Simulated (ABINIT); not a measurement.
# Quasiparticle gap of WO3 (Pm-3m) in ABINIT

Wanted: ground state, empty states, screening and self-energy for WO3 (Pm-3m).

Program: ABINIT 10.8.3. Level of theory: LDA and many-body steps on it, plane waves. Results are calculated unless marked as measured.

## (1) Starting point

Symmetry: Pm-3m, No. 221, cubic system. The conventional cell has a = 3.806 Å, b = 3.806 Å, c = 3.806 Å, α = 90.00°, β = 90.00°, γ = 90.00°. Nearest to W lie 6 O at 1.90 Å. O has 2 W at 1.90 Å nearest. Farther neighbours and most contacts between anions are not listed.

The cell and positions are those that the Materials Project relaxed with its own functionals (PBE, PBE+U or r2SCAN), kept fixed. Spin-orbit coupling is left out unless a step names it.

## (2) Ground state

This step: ABINIT 10.8.3; DFT, LDA, plane waves, norm-conserving pseudopotentials.

The ground-state density comes first.

File run.abi:

```
acell 3*1.0 Angstrom
rprim 
  3.806204750000 0.000000000000 0.000000000000
  0.000000000000 3.806204750000 0.000000000000
  0.000000000000 0.000000000000 3.806204750000
ntypat 2
znucl 74 8
natom 4
typat 1 2 2 2
xred 
  0.000000000000 0.000000000000 0.000000000000
  0.000000000000 0.000000000000 0.500000000000
  0.000000000000 0.500000000000 0.000000000000
  0.500000000000 0.000000000000 0.000000000000
pp_dirpath "pseudos"
pseudos "W.upf, O.upf"
ecut 36
ngkpt 6 6 6
nshiftk 1
shiftk 0 0 0
kptopt 1
chksymbreak 0
nband 22
occopt 1
tolvrs 1e-10
nstep 60
prtwf 0
indata_prefix "in"
outdata_prefix "out"
tmpdata_prefix "tmp"
```

Launch:

```
$ OMP_NUM_THREADS=1 mpirun -n 4 abinit run.abi > log
```

Numbers of over 12 decimals in the logs are rounded to 6 here.

The program printed:

```text
.Version 10.8.3 of ABINIT. v10.8.2 released Aug 2026.

 Symmetries : space group Pm -3 m (#221); Bravais cP (primitive cubic)
================================================================================
 Values of the parameters that define the memory need of the present run
     intxc =       0    ionmov =       0      iscf =       7    lmnmax =       8
     lnmax =       8     mgfft =      40  mpssoang =       4    mqgrid =    3001
     natom =       4  nloc_mem =       1    nspden =       1   nspinor =       1
    nsppol =       1      nsym =      48    n1xccc =    2501    ntypat =       2
    occopt =       1   xclevel =       1
-    mband =          22        mffmem =           1         mkmem =           5
       mpw =        3872          nfft =       64000          nkpt =          20
================================================================================
  Rough estimation (10% accuracy) of disk space for files :
================================================================================

--------------------------------------------------------------------------------
------------- Echo of variables that govern the present computation ------------
--------------------------------------------------------------------------------
 -outvars: echo values of preprocessed input variables --------
            acell      1.8897261259E+00  1.8897261259E+00  1.8897261259E+00 Bohr

      chksymbreak           0
             ecut      3.60000000E+01 Hartree
-          fftalg         312

              ixc       -1012
              kpt      0.00000000E+00  0.00000000E+00  0.00000000E+00
                       1.66666667E-01  0.00000000E+00  0.00000000E+00
                       3.33333333E-01  0.00000000E+00  0.00000000E+00
                       5.00000000E-01  0.00000000E+00  0.00000000E+00
                       1.66666667E-01  1.66666667E-01  0.00000000E+00
                       3.33333333E-01  1.66666667E-01  0.00000000E+00
                       5.00000000E-01  1.66666667E-01  0.00000000E+00
                       3.33333333E-01  3.33333333E-01  0.00000000E+00
                       5.00000000E-01  3.33333333E-01  0.00000000E+00
   [... 9 further rows ...]
                       5.00000000E-01  5.00000000E-01  3.33333333E-01
                       5.00000000E-01  5.00000000E-01  5.00000000E-01
         kptrlatt        6    0    0      0    6    0      0    0    6
          kptrlen      4.31561073E+01
P           mkmem           5
            natom           4
            nband          22
            ngfft          40      40      40
             nkpt          20
            nstep          60
             nsym          48
           ntypat           2
              occ      2.000000  2.000000  2.000000  2.000000  2.000000  2.000000
                       2.000000  2.000000  2.000000  2.000000  2.000000  2.000000
                       2.000000  2.000000  2.000000  2.000000  0.000000  0.000000
                       0.000000  0.000000  0.000000  0.000000
            prtwf           0
            rprim      3.8062047500E+00  0.0000000000E+00  0.0000000000E+00
[...]
spgroup         221

           tolvrs      1.00000000E-10

             xred      0.0000000000E+00  0.0000000000E+00  0.0000000000E+00
[...]
znucl       74.00000    8.00000

================================================================================

 chkinp: Checking input parameters for consistency.

================================================================================
== DATASET  1 ==================================================================
-   mpi_nproc: 4, omp_nthreads: 1 (-1 if OMP is not activated)

--- !DatasetInfo
iteration_state: {dtset: 1, }
dimensions: {natom: 4, nkpt: 20, mband: 22, nsppol: 1, nspinor: 1, nspden: 1, mpw: 3872, }
cutoff_energies: {ecut:  36.0, pawecutdg:  -1.0, }
electrons: {nelect:   3.20000000E+01, charge:   0.00000000E+00, occopt:   1.00000000E+00, tsmear:   1.00000000E-02, }

 Real(R)+Recip(G) space primitive vectors, cartesian coordinates (Bohr,Bohr^-1):
 R(1)=  7.1926846  0.0000000  0.0000000  G(1)=  0.1390301  0.0000000  0.0000000
 R(2)=  0.0000000  7.1926846  0.0000000  G(2)=  0.0000000  0.1390301  0.0000000
 R(3)=  0.0000000  0.0000000  7.1926846  G(3)=  0.0000000  0.0000000  0.1390301
 Unit cell volume ucvol=  3.7211146E+02 bohr^3
 Angles (23,13,12)=  9.00000000E+01  9.00000000E+01  9.00000000E+01 degrees

 getcut: wavevector=  0.0000  0.0000  0.0000  ngfft=  40  40  40
         ecut(hartree)=     36.000   => boxcut(ratio)=   2.05898

--- Pseudopotential description ------------------------------------------------
- W Generated using ONCVPSP code by D. R. Hamann
- 74.00000  14.00000  180309                  znucl, zion, pspdat
12 -1012 3 -1 1380                            pspcod,pspxc,lmax,lloc,mmax
     nproj     2     2     2     2
  pspatm : epsatm=   11.27607432
         --- l  ekb(1:nproj) -->
[...]
pspatm: atomic psp has been read  and splines computed

- O Generated using ONCVPSP code by D. R. Hamann
-  8.00000   6.00000  201201                  znucl, zion, pspdat
12 -1012 2 -1 926                             pspcod,pspxc,lmax,lloc,mmax
     nproj     2     2     1     0
  pspatm : epsatm=    6.27558587
[...]
ETOT  1  -124.93490588266    -1.249E+02 2.527E-01 1.438E+03
 ETOT  2  -123.23268081112     1.702E+00 9.850E-02 6.204E+03
 ETOT  3  -125.50482118032    -2.272E+00 2.964E-02 8.231E+01
 ETOT  4  -125.51650341114    -1.168E-02 1.932E-02 3.979E+01
 ETOT  5  -125.52348219160    -6.979E-03 1.538E-02 7.705E+00
 ETOT  6  -125.52591323295    -2.431E-03 1.351E-02 6.079E-02
 ETOT  7  -125.52593251018    -1.928E-05 6.008E-03 4.718E-03
 ETOT  8  -125.52593326201    -7.518E-07 3.724E-03 3.439E-04
 ETOT  9  -125.52593329774    -3.573E-08 1.684E-03 5.285E-05
 ETOT 10  -125.52593331592    -1.818E-08 7.813E-04 4.089E-07
 ETOT 11  -125.52593331600    -7.877E-11 3.293E-04 3.473E-09
 ETOT 12  -125.52593331600    -7.105E-14 1.606E-04 4.256E-11

 At SCF step   12       vres2   =  4.26E-11 < tolvrs=  1.00E-10 =>converged.

 Cartesian components of stress tensor (hartree/bohr^3)
  sigma(1 1)=  2.84296658E-04  sigma(3 2)=  0.00000000E+00
  sigma(2 2)=  2.84296658E-04  sigma(3 1)=  0.00000000E+00
  sigma(3 3)=  2.84296658E-04  sigma(2 1)=  0.00000000E+00

--- !ResultsGS
iteration_state: {dtset: 1, }
comment   : Summary of ground state results
lattice_vectors:
- [  7.1926846,   0.0000000,   0.0000000, ]
- [  0.0000000,   7.1926846,   0.0000000, ]
- [  0.0000000,   0.0000000,   7.1926846, ]
lattice_lengths: [   7.19268,    7.19268,    7.19268, ]
lattice_angles: [ 90.000,  90.000,  90.000, ] # degrees, (23, 13, 12)
lattice_volume:   3.7211146E+02
convergence: {deltae: -7.105E-14, res2:  4.256E-11, residm:  1.606E-04, diffor: null, }
etotal    :  -1.25525933E+02
entropy   :   0.00000000E+00
fermie    :   1.27486584E-01
cartesian_stress_tensor: # hartree/bohr^3
- [  2.84296658E-04,   0.00000000E+00,   0.00000000E+00, ]
- [  0.00000000E+00,   2.84296658E-04,   0.00000000E+00, ]
- [  0.00000000E+00,   0.00000000E+00,   2.84296658E-04, ]
pressure_GPa:  -8.3643E+00
xred      :
- [  0.0000E+00,   0.0000E+00,   0.0000E+00,  W]
- [  0.0000E+00,   0.0000E+00,   5.0000E-01,  O]
- [  0.0000E+00,   5.0000E-01,   0.0000E+00,  O]
- [  5.0000E-01,   0.0000E+00,   0.0000E+00,  O]
cartesian_forces: # hartree/bohr
- [ -0.00000000E+00,  -0.00000000E+00,  -0.00000000E+00, ]
- [ -0.00000000E+00,  -0.00000000E+00,  -0.00000000E+00, ]
- [ -0.00000000E+00,  -0.00000000E+00,  -0.00000000E+00, ]
- [ -0.00000000E+00,  -0.00000000E+00,  -0.00000000E+00, ]
force_length_stats: {min:   0.00000000E+00, max:   0.00000000E+00, mean:   0.00000000E+00, }

 Integrated electronic density in atomic spheres:
 ------------------------------------------------
 Atom  Sphere_radius  Integrated_density
[...]
4        2.00000          6.32275012
================================================================================

 ----iterations are completed or convergence reached----

 Mean square residual over all n,k,spin=   82.463E-08; max=  16.062E-05
 reduced coordinates (array xred) for    4 atoms
       0.000000000000      0.000000000000      0.000000000000
       0.000000000000      0.000000000000      0.500000000000
       0.000000000000      0.500000000000      0.000000000000
       0.500000000000      0.000000000000      0.000000000000
 rms dE/dt=  0.0000E+00; max dE/dt=  0.0000E+00; dE/dt below (all hartree)
    1       0.000000000000      0.000000000000      0.000000000000
    2       0.000000000000      0.000000000000      0.000000000000
    3       0.000000000000      0.000000000000      0.000000000000
    4       0.000000000000      0.000000000000      0.000000000000

 cartesian coordinates (angstrom) at end:
    1      0.000000     0.000000     0.000000
    2      0.000000     0.000000     1.903102
    3      0.000000     1.903102     0.000000
    4      1.903102     0.000000     0.000000

 cartesian forces (hartree/bohr) at end:
    1     -0.000000    -0.000000    -0.000000
    2     -0.000000    -0.000000    -0.000000
    3     -0.000000    -0.000000    -0.000000
    4     -0.000000    -0.000000    -0.000000
 frms,max,avg= 0.0000000E+00 0.0000000E+00   0.000E+00  0.000E+00  0.000E+00 h/b

 cartesian forces (eV/Angstrom) at end:
    1     -0.000000    -0.000000    -0.000000
    2     -0.000000    -0.000000    -0.000000
    3     -0.000000    -0.000000    -0.000000
    4     -0.000000    -0.000000    -0.000000
 frms,max,avg= 0.0000000E+00 0.0000000E+00   0.000E+00  0.000E+00  0.000E+00 e/A
 length scales=  1.889726125908  1.889726125908  1.889726125908 bohr
              =  1.000000000000  1.000000000000  1.000000000000 angstroms
 prteigrs : about to open file out_EIG
 Fermi (or HOMO) energy (hartree) =   0.12749   Average Vxc (hartree)=  -0.38549
 Eigenvalues (hartree) for nkpt=  20  k points:
 kpt#   1, nband= 22, wtk=  0.00463, kpt=  0.0000  0.0000  0.0000 (reduced coord)
  -2.62099   -1.30486   -1.30486   -1.30486   -0.53834   -0.50744   -0.50744    0.01231
   0.01231    0.01231    0.08420    0.08420    0.08420    0.08837    0.08837    0.08837
   0.14724    0.14724    0.14724    0.33490    0.33490    0.36615
 prteigrs : prtvol=0 or 1, do not print more k-points.

--- !EnergyTerms
iteration_state     : {dtset: 1, }
comment             : Components of total free energy in Hartree
kinetic             :  5.31384104913144E+01
hartree             :  3.66852544276442E+01
xc                  : -2.86712977226158E+01
Ewald energy        : -7.20671786801672E+01
psp_core            :  2.58871529363210E+00
local_psp           : -1.21940556100706E+02
non_local_psp       :  4.74071897489853E+00
total_energy        : -1.25525933316000E+02
total_energy_eV     : -3.41573465534893E+03
band_energy         : -1.58764782768342E+01

 Cartesian components of stress tensor (hartree/bohr^3)
  sigma(1 1)=  2.84296658E-04  sigma(3 2)=  0.00000000E+00
  sigma(2 2)=  2.84296658E-04  sigma(3 1)=  0.00000000E+00
  sigma(3 3)=  2.84296658E-04  sigma(2 1)=  0.00000000E+00

-Cartesian components of stress tensor (GPa)         [Pressure= -8.3643E+00 GPa]
- sigma(1 1)=  8.36429646E+00  sigma(3 2)=  0.00000000E+00
- sigma(2 2)=  8.36429646E+00  sigma(3 1)=  0.00000000E+00
- sigma(3 3)=  8.36429646E+00  sigma(2 1)=  0.00000000E+00

== END DATASET(S) ==============================================================
================================================================================

 -outvars: echo values of variables after computation  --------
           etotal     -1.2552593332E+02
            nband          22
             nkpt          20
          spgroup         221
 [... the other variables as echoed above ...]

 Calculation completed.
```

Wall time 20 s (4 MPI ranks of Arm Neoverse V1, shared host); peak memory 0.3 GiB; 80 s of CPU time.

This step gave:

- total energy: -3415.7347 eV
- gap: 0.5374 eV
- k of the valence top: 0.5, 0.5, 0.5
- k of the conduction bottom: 0, 0, 0
- least direct gap: 1.602 eV
- pressure: -8.364 GPa

The gap is indirect, with the least direct gap 1.06 eV higher.

The cutoff was set for levels, not for stress, so the pressure can be off by some GPa.

(Continued in part 2 of 3.)

[Paths, hosts, dates, memory and timing lines, banners, echoed tables and standing remarks are left out of the program output.]

[Logs are printed without paths, hosts, clocks, repeated set-up lines and the standing remarks that a program may print on its own settings, such as how far it seeks lower states.]

[Runs of the session that timed out or met a known fault of the program may be left out.]

[Hosts, paths, dates, database ids (printed as entryN), source tags and the programs' standing remarks are cut or masked in the printed files.]

[G0W0 gaps are taken among the corrected bands and points alone; a level outside them can change the order at an edge.]

[Where the unnamed code stands beside ABINIT at settings called matched, ABINIT's density can come from a denser mesh and the files from another edition; pairs whose starting gaps differed by over 0.03 eV were left out, so agreement reads better than it is.]
